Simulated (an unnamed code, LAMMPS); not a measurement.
## Glassy 57SiO2-36ZnO-7P2O5 (mol %) (128 atoms): a reference run and its variants

Density of this cell: 2.98 g/cm³. The cell holds 128 atoms: 25 Si, 16 Zn, 6 P and 81 O. Its edges and angles: a = 12.158 Å, b = 12.158 Å, c = 12.158 Å, α = 90.0°, β = 90.0°, γ = 90.0°. 128 atoms (25 Si, 16 Zn, 6 P, 81 O) placed at random at 2.93 g/cm³, melted at 4000 K for 10 ps at fixed volume with the Morse and Coulomb pair potential with partial charges (Pedone, Malavasi, Menziani, Cormack and Segre, J. Phys. Chem. B 110, 11780 (2006)). Quenched from 4000 K to 300 K at 25 K/ps and fixed volume, held 10 ps at zero pressure.

Geometry: as built.

Reference run: Kohn-Sham DFT, PBE, PAW (set soft_2), plane waves (unnamed code), cutoff 420 eV, Γ point, gaussian smearing of 0.05 eV.

```
r.m.s. force component                           : 1.407 eV/Å
pressure                                         : 4.626 GPa
gap (highest filled to lowest empty level) : 1.056 eV
SCF cycles                                       : 11
time                                             : 53 s on 4 threads of Arm Neoverse V2, shared host
```

Q: Estimate how much each variant changes the results, and its time and memory.
- functional HSE06
- functional r2SCAN (500 eV)
- functional LDA
- functional PBEsol
- scf.initial_density.chi_scale = 0.1 and scf.n_extra_bands = 16

Differences are against the plane-wave reference (Kohn-Sham DFT, PBE, PAW (set soft_2), plane waves), whose r.m.s. force component is 1.41 eV/Å. Energies are set beside the reference only for runs with its functional, potentials and electron count. Times are for 4 threads of Arm Neoverse V2, shared host. The reference's time includes grids, which some other runs skip.

```csv
run,"Δ force, r.m.s. (meV/Å)",share of r.m.s. force (%),Δ energy (meV/atom),Δ pressure (GPa),Δ gap (eV),cycles,time,host memory (GiB)
reference,-,-,-,-,-,11,53 s,2.8
functional HSE06,212,15.0,-,-4.58,1.67,21,14 min,6.0
functional r2SCAN (500 eV),144,10.2,-,-4.88,0.483,12,1.8 min,5.2
functional LDA,178,12.6,-,-7.42,-0.102,12,53 s,2.6
functional PBEsol,75.2,5.34,-,-3.18,-0.0471,12,52 s,2.8
scf.initial_density.chi_scale = 0.1 and scf.n_extra_bands = 16,0.013,9.0e-4,0,0,-1.0e-4,17,58 s,2.6
```

Among the changes of functional, dispersion, potentials or spin set against this reference, functional HSE06 moves the forces most, by 212 meV/Å r.m.s. (15 %). The setting scf.initial_density.chi_scale = 0.1 and scf.n_extra_bands = 16 changes forces by 0.013 meV/Å r.m.s. The gap changes by +1.67 eV with HSE06. 

[Logs are printed without paths, hosts, clocks, repeated set-up lines and the standing remarks that a program may print on its own settings, such as how far it seeks lower states.]

[Hosts, paths, dates, database ids (printed as entryN), source tags and the programs' standing remarks are cut or masked in the printed files.]
